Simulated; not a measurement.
An input for the program (LaWN3 (R3m)):

```yaml
crystal:
  lattice:
    - [5.7025483454, 3.2923678222, 4.7084161218]
    - [-5.7025483454, 3.2923678222, 4.7084161218]
    - [0.0, -3.2923678223, 2.3542080609]
  atoms:
    - { symbol: La, position: [0.022709, 0.022709, 0.045418] }
    - { symbol: W, position: [0.275407, 0.275407, 0.550814] }
    - { symbol: "N", position: [0.043459, 0.297965, 0.59593] }
    - { symbol: "N", position: [0.297965, 0.297965, 0.086918] }
    - { symbol: "N", position: [0.297965, 0.043459, 0.59593] }
    - { symbol: La, position: [0.022709, 0.522709, 0.045418] }
    - { symbol: W, position: [0.275407, 0.775407, 0.550814] }
    - { symbol: "N", position: [0.043459, 0.797965, 0.59593] }
    - { symbol: "N", position: [0.297965, 0.797965, 0.086918] }
    - { symbol: "N", position: [0.297965, 0.543459, 0.59593] }
    - { symbol: La, position: [0.522709, 0.022709, 0.045418] }
    - { symbol: W, position: [0.775407, 0.275407, 0.550814] }
    - { symbol: "N", position: [0.543459, 0.297965, 0.59593] }
    - { symbol: "N", position: [0.797965, 0.297965, 0.086918] }
    - { symbol: "N", position: [0.797965, 0.043459, 0.59593] }
    - { symbol: La, position: [0.522709, 0.522709, 0.045418] }
    - { symbol: W, position: [0.775407, 0.775407, 0.550814] }
    - { symbol: "N", position: [0.543459, 0.797965, 0.59593] }
    - { symbol: "N", position: [0.797965, 0.797965, 0.086918] }
    - { symbol: "N", position: [0.797965, 0.543459, 0.59593] }
kpoints:
  mp_grid: { grid: [2, 2, 4] }
hamiltonian:
  xc: lda
scf:
  occupations: { method: fixed }
gw:
  n_empty_bands: 276
  ecut_chi: 60.0
  qp_bands: [v1, c1]
  qp_kpoints: band_edges
  screening: { model: contour_deformation }
```

```sh
dft run input.yaml --threads 16 --pin off --max-ram 36864MiB --backend cpu --events-out ev --progress --plain --runs-dir out
```

**Question.** How long will it take on 16 threads of Arm Neoverse V2, shared host, and how much memory?

It took 49 s; on shared hardware allow 24 s to 97 s. Peak host memory was 5.5 GiB. The sizes that set the cost: 5181 plane waves a state, 9 irreducible k points, 356 bands summed, 293 plane waves in the screening and 8 SCF cycles.

The screening grows as filled bands × empty bands × pairs of k points, times the square of the screening basis for the matrix.

[Paths, hosts, dates, memory and timing lines, banners, echoed tables and standing remarks are left out of the program output.]

[Logs are printed without paths, hosts, clocks, repeated set-up lines and the standing remarks that a program may print on its own settings, such as how far it seeks lower states.]

[Runs of the session that timed out or met a known fault of the program may be left out.]

[Cells called generated may have been cut or substituted from an entry of the Crystallography Open Database or the Materials Project.]

[Hosts, paths, dates, database ids (printed as entryN), source tags and the programs' standing remarks are cut or masked in the printed files.]
